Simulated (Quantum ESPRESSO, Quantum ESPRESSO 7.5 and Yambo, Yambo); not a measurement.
# How the form of the self-energy moves the gap of In2O3 (R-3c)

Wanted: the gap of In2O3 (R-3c) under several approximations, with cost.

Main program and level: Quantum ESPRESSO 7.5 and Yambo 5.3.0; LDA and many-body steps on it, plane waves.

**What was measured.**

- Gap 3.08 eV: optical gap from linear extrapolation of the absorption edge; UV-visible absorption, Tauc-type extrapolation; powder (hydrothermally grown microspheres, annealed at 400 C) (“Fabrication and performance enhancement of an In2O3/BiVO4 heterojunction for N-butanol gas sensing applications”, 2024, pmc:11650617).

### Step 1. Starting point

The structure is trigonal, space group R-3c (No. 167). Conventional cell: a = 5.487 Å, b = 5.487 Å, c = 14.510 Å, α = 90.00°, β = 90.00°, γ = 120.00°. Nearest to In lie 6 O at 2.12 to 2.26 Å. Nearest to O lie 4 In at 2.12 to 2.26 Å. Farther neighbours and most contacts between anions are not listed.

The cell and positions come from the Crystallography Open Database and are kept as given unless a step says otherwise. This is not the form that In2O3 usually takes at ambient conditions.

### Step 2. Empty states on the mesh, 4×4×4 mesh, 227 bands

This step: Quantum ESPRESSO 7.5; DFT, LDA, plane waves, norm-conserving pseudopotentials.

The sums over transitions need many empty states on a uniform mesh; this step solves for them.

File pw.in:

```
&control
  calculation = 'nscf'
  prefix = 'x'
  outdir = 'o'
  pseudo_dir = 'pseudo'
/
&system
  ibrav = 0
  nat = 10
  ntyp = 2
  ecutwfc = 80.0
  nbnd = 227
  force_symmorphic = .true.
/
&electrons
  conv_thr = 1e-9
  electron_maxstep = 80
  diago_full_acc = .true.
  diago_thr_init = 5e-6
/
ATOMIC_SPECIES
  In 114.82 In.upf
  O 15.999 O.upf
CELL_PARAMETERS angstrom
  2.7435000000 1.5839604635 4.8366666667
  -2.7435000000 1.5839604635 4.8366666667
  0.0000000000 -3.1679209270 4.8366666667
ATOMIC_POSITIONS crystal
  In 0.3573100000 0.3573100000 0.3573100000
  In 0.1426900000 0.1426900000 0.1426900000
  In 0.6426900000 0.6426900000 0.6426900000
  In 0.8573100000 0.8573100000 0.8573100000
  O 0.5480000000 0.9520000000 0.2500000000
  O 0.2500000000 0.5480000000 0.9520000000
  O 0.9520000000 0.2500000000 0.5480000000
  O 0.4520000000 0.0480000000 0.7500000000
  O 0.7500000000 0.4520000000 0.0480000000
  O 0.0480000000 0.7500000000 0.4520000000
K_POINTS automatic
  4 4 4 0 0 0
```

On the command line:

```
$ OMP_NUM_THREADS=1 mpirun -n 8 pw.x -nk 4 -in pw.in > pw.out
```

The log of the run:

```text
Program PWSCF v.7.5 starts

     This program is part of the open-source Quantum ESPRESSO suite
     for quantum simulation of materials; please cite
         "P. Giannozzi et al., J. Phys.:Condens. Matter 21 395502 (2009);
         "P. Giannozzi et al., J. Phys.:Condens. Matter 29 465901 (2017);
         "P. Giannozzi et al., J. Chem. Phys. 152 154105 (2020);
     in publications or presentations arising from this work. More details at

     Atomic positions and unit cell read from directory:
     o/x.save/

     Message from routine setup:
[...]
22.8630  22.8630  23.7257  23.7257  24.6509  24.6509  25.1283  25.1283
     [... 17 further rows ...]
    72.6335  72.6335  73.0205  73.0205  73.2809  73.2809  73.8887  73.8887
    74.3027  74.3027  74.9723

          k =-0.2634-0.1521 0.1992 ( 10292 PWs)   bands (ev):

     [... further k-points ...]

     highest occupied, lowest unoccupied level (ev):    10.7008   11.9064

     XML data file, pseudopotentials, collected wavefunctions

=------------------------------------------------------------------------------=
   JOB DONE.
=------------------------------------------------------------------------------=
```

The job ended after 65 s (8 MPI ranks of AMD EPYC 7R43, shared host; peak memory 1.4 GiB; 8.6 min of CPU time).

This step gave:

| Item | Value |
| --- | --- |
| gap | 1.206 eV |
| k of the valence top | 0, 0, 0.25 |
| k of the conduction bottom | 0, 0, 0 |
| least direct gap | 1.254 eV |
| k points computed | 14 |
| lowest point of the top converged band, above the valence top | 63.2987 eV |

On this mesh the gap is 1.206 eV.

The density comes from a self-consistent run that is not shown.

### Step 3. Conversion and set-up

This step: Yambo 5.3.0; conversion and set-up on LDA, plane waves, norm-conserving pseudopotentials.

The states are converted to the many-body program's format and the q mesh is built.

On the command line:

```
$ (cd o/x.save; p2y > p2y.log; mv SAVE ../..); yambo > setup.log
```

The log of the run:

```text
 Yambo, version 5.3.0

 [02] CORE Variables Setup
 =========================

  [02.01] Unit cells
  ==================

  Cell kind             :  Unknown
  Atoms in the cell     :  In  O
  number of In atoms    :   4
  number of O  atoms    :   6

  List of atomic masses
  Mass of In    :  114.8200
  Mass of O     :  15.99900

  List of atomic coordinates    : [cc]
  In1       : -0.12860E-15 -0.66283E-17   9.7974      order 1
  In2       : -0.15299E-16 -0.79019E-17   3.9125      order 2
  In3       : -0.17466E-15  0.66283E-17   17.623      order 3
[...]
Q [ 1]         [rlu]:  0.000000  0.000000  0.000000
 Q [ 2]         [rlu]:  0.24296E-16  0.24296E-16  0.25000
 Q [ 3]         [rlu]: -0.10915E-15 -0.10915E-15 -0.50000
[...]
Q [ 8]         [rlu]:  0.250000  0.250000  0.250000
 Q [ 9]         [rlu]:  0.250000  0.250000  0.500000
 Q [10]         [rlu]:  0.250000  0.250000 -0.250000
 Q [11]         [rlu]:  0.250000  0.500000  0.500000
 Q [12]         [rlu]:  0.250000  0.500000  0.750000
 Q [13]         [rlu]: -0.500000 -0.500000 -0.500000
 Q [14]         [rlu]: -0.25000      0.28042E-16 -0.50000

  [03.01] X indexes
  =================

   [03.01.01] Sigma indexes
   ========================

 [06] Game Over & Game summary
```

### Step 4. G0W0, Godby-Needs plasmon pole

Now the one-shot GW correction: screening in the RPA, then the self-energy of the levels asked for.

This step: G0W0 on LDA, plane waves, norm-conserving pseudopotentials.

File gw2.in:

```
HF_and_locXC
gw0
dyson
ppa
em1d
rim_cut
RandQpts= 1000000
RandGvec= 1 RL
EXXRLvcs= 80 Ry
VXCRLvcs= 320 Ry
Chimod= "HARTREE"
% BndsRnXp
 1 | 128 |
%
NGsBlkXp= 5 Ry
% LongDrXp
 1 | 1 | 1 |
%
% GbndRnge
 1 | 128 |
%
DysSolver= "n"
ExtendOut
PPAPntXp= 27.21138 eV
% QPkrange
 2 | 2 | 59 | 62 |
 1 | 1 | 59 | 62 |
%
```

On the command line:

```
$ OMP_NUM_THREADS=2 mpirun -n 4 yambo -F gw2.in -J gw2 -C gw2 > gw2.log
```

The log of the run:

```text
 Yambo, version 5.3.0

 [02] CORE Variables Setup
 =========================

  [... cell, symmetries and grids as in the set-up ...]

  [02.05] Energies & Occupations
  ==============================

  [X] === General ===
  [X] Electronic Temperature                        :  0.000000  0.000000 [eV K]
  [X] Bosonic    Temperature                        :  0.000000  0.000000 [eV K]
  [X] Finite Temperature mode                       : no
  [X] El. density                                   :  0.95156E+24 [cm-3]
  [X] Fermi Level                                   :  10.70078 [eV]

  [X] === Gaps and Widths ===
  [X] Conduction Band Min                           :  1.205638 [eV]
  [X] Valence Band Max                              :  0.000000 [eV]
  [X] Filled Bands                                  :   60
  [X] Empty Bands                                   :   61  227
  [X] Direct Gap                                    :  1.253660 [eV]
  [X] Direct Gap localized at k                     :  1
  [X] Indirect Gap                                  :  1.205638 [eV]
  [X] Indirect Gap between kpts                     :  2  1
  [X] Last valence band width                       :  0.190263 [eV]
  [X] 1st conduction band width                     :  4.259408 [eV]

 [03] Transferred momenta grid and indexing
 ==========================================

 IBZ Q-points                                      :  14
 BZ  Q-points                                      :   64

 K/Q-points units:
 rlu = crystal or reduced units; cc = cartesian coordinates; iku = interal k-units

 Q [ 1]         [rlu]:  0.000000  0.000000  0.000000
 Q [ 2]         [rlu]:  0.24296E-16  0.24296E-16  0.25000
 Q [ 3]         [rlu]: -0.10915E-15 -0.10915E-15 -0.50000
 Q [ 4]         [rlu]:  0.66263E-16  0.25000      0.25000
 Q [ 5]         [rlu]: -0.28042E-16  0.25000      0.50000
 Q [ 6]         [rlu]: -0.39892E-16  0.25000     -0.25000
 Q [ 7]         [rlu]:  0.84487E-16 -0.50000     -0.50000
 Q [ 8]         [rlu]:  0.250000  0.250000  0.250000
 Q [ 9]         [rlu]:  0.250000  0.250000  0.500000
 Q [10]         [rlu]:  0.250000  0.250000 -0.250000
 Q [11]         [rlu]:  0.250000  0.500000  0.500000
 Q [12]         [rlu]:  0.250000  0.500000  0.750000
 Q [13]         [rlu]: -0.500000 -0.500000 -0.500000
 Q [14]         [rlu]: -0.25000      0.28042E-16 -0.50000

 [04] Coloumb potential Random Integration (RIM)
 ===============================================

  [04.01] RIM initialization
  ==========================

  * Diagonal components only detected *

  8 x (sBL volume)        :  0.036434 [a.u.]
  sBZ random points       :  1000000
  Points outside the sBZ  :   8000314
  RL volume               :  0.291472 [a.u.]
  Integrated volume       :  0.291460 [a.u.]

  [04.02] RIM integrals
  =====================

  Gamma point sphere radius             :  0.060134 [a.u.]
  Points outside the sphere             :   799512
  [Int_sBZ(q=0) 1/q^2]*(Vol_sBZ)^(-1/3) =:  7.759319
                                 should be <:  7.795600

  Summary of Coulomb integrals for non-metallic bands |Q|[au] RIM/Bare

  Q [1] 0.100000E-4 0.995346 * Q [8] 0.171860 1.046582
  Q [2] 0.184068 1.070796 * Q [4] 0.209108 1.064173
  Q [9] 0.288284 1.024432 * Q [6] 0.302981 1.027324
  Q [11] 0.335624 1.017352 * Q [13] 0.343720 1.012904
  Q [14] 0.348330 1.019107 * Q [5] 0.348330 1.019802
  Q [10] 0.354512 1.019762 * Q [3] 0.368136 1.017172
  Q [7] 0.418217 1.013003 * Q [12] 0.458193 1.009869

 [WARNING] [Xp] User bands 1-128 break level degeneracy

 [05] Dipoles
 ============

  [05.01] Setup: observables and procedures
  =========================================

  [WARNING] [x,Vnl] slows the Dipoles computation. To neglect it rename the ns.kb_pp file

 [06] Dynamic Dielectric Matrix (PPA)
 ====================================

 [WR./gw2//ndb.pp]---------------------------------------------------------------
  Brillouin Zone Q/K grids (IBZ/BZ)                :   14   64   14   64
  RL vectors                                       :  12255 [WF]
  Coulomb cutoff potential                         : none
  Electronic Temperature                           :  0.000000 [K]
  Bosonic    Temperature                           :  0.000000 [K]
  PPA    diel. fun.  energies                      : Slater exchange(X)+Perdew & Wang(C)
  wavefunctions                                    : Slater exchange(X)+Perdew & Wang(C)
  Global Gauge                                     : length
  X matrix size                                    :  175
  X band range                                     :    1  128
  X e/h energy range                               : -1.000000 -1.000000 [eV]
  X Time ordering                                  : R
  X Hxc Kernel                                     : HARTREE
  X Drude frequency                                :  0.000000  0.000000
  X poles                                          :  100.0000 [o/o]
  RL vectors in the sum                            :  12255
  [r,Vnl] included                                 : yes
  Field direction                                  :  0.577350E-5  0.577350E-5  0.577350E-5
  BZ energy Double Grid                            : no
  BZ energy DbGd points                            : 0
  BZ Q point size factor                           : -1.000000
  X Optical Averaged directions                    : none

 [07] Local Exchange-Correlation + Non-Local Fock
 ================================================

 [VXC] Plane waves :   82163
 [EXS] Plane waves :  10293

 QP @ state[ 1 ] K range:  1  2
 QP @ state[ 1 ] b range:   59   62

 [xc] Functional : Slater exchange(X)+Perdew & Wang(C)
 [xc] LIBXC used to calculate xc functional
  PP Number of Atomic Species                      :  2
  NLCC RL compoments                               :   82163
  PP Number of Atomic Species                      :  2
  NLCC RL compoments                               :   82163

 [xc] E_xc :  -85.95239 [Ha]
      E_xc :  -171.9048 [Ry]

  Local XC kind (lXC) : Slater exchange(X)+Perdew & Wang(C)
  Non-Local XC kind (nlXC) : Hartree-Fock

  Corrections @ K [1] :  [eV]
 <59|nlXC|59> = -25.97942 -0.57989E-17 <59|lXC|59> = -20.93322 -0.47204E-16
 <60|nlXC|60> = -25.97941  0.93719E-17 <60|lXC|60> = -20.93321  0.000000
 <61|nlXC|61> = -11.25851 -0.58010E-18 <61|lXC|61> = -15.06724  0.18882E-15
 <62|nlXC|62> = -8.379357 -0.31655E-18 <62|lXC|62> = -13.71212  0.000000

  Corrections @ K [2] :  [eV]
 <59|nlXC|59> = -25.40422  0.12451E-16 <59|lXC|59> = -20.06625  0.18882E-15
 <60|nlXC|60> = -25.57832 -0.98352E-17 <60|lXC|60> = -20.26664  0.000000
 <61|nlXC|61> = -13.24972  0.12537E-17 <61|lXC|61> = -16.80526  0.000000
 <62|nlXC|62> = -11.23643  0.29506E-18 <62|lXC|62> = -16.82033  0.000000

 [08] Dyson equation: Newton solver
 ==================================

  [08.01] G0W0 (W PPA)
  ====================

  [  GW  ] Bands range     :    1  128
  [GW/PPA] G damping       :  0.100000 [eV]

  QP @ state[ 1 ] K range:  1  2
  QP @ state[ 1 ] b range:   59   62

   Sc/G bands                                       :    1  128
   Sc/G damping                                     :  0.100000 ev
   Sc bands terminator                              : no
   Sx RL components                                 :  10293

   QP @ state[ 1 ] K range                          :  1  2
   QP @ state[ 1 ] b range                          :   59   62
   GF energies kind                                 : Slater exchange(X)+Perdew & Wang(C)
   GF WF`s kind                                     : Slater exchange(X)+Perdew & Wang(C)
   Xs energies kind                                 : Slater exchange(X)+Perdew & Wang(C)
   Xs WF`s kind                                     : Slater exchange(X)+Perdew & Wang(C)

 [11] Game Over & Game summary
```

This step gave:

* G0W0 gap on the points computed: 2.631 eV
* starting gap on the mesh: 1.206 eV
* k of the valence top: 0, 0, 0.25
* k of the conduction bottom: 0, 0, 0
* least direct G0W0 gap on the computed points: 2.668 eV
* Z at the valence top: 0.7788
* Z at the conduction bottom: 0.8396

The gap on the mesh goes from 1.21 eV to 2.63 eV, a correction of +1.43 eV.

(Continued in part 2 of 2.)

[Paths, hosts, dates, memory and timing lines, banners, echoed tables and standing remarks are left out of the program output.]

[Logs are printed without paths, hosts, clocks, repeated set-up lines and the standing remarks that a program may print on its own settings, such as how far it seeks lower states.]

[Runs of the session that timed out or met a known fault of the program may be left out.]

[Hosts, paths, dates, database ids (printed as entryN), source tags and the programs' standing remarks are cut or masked in the printed files.]
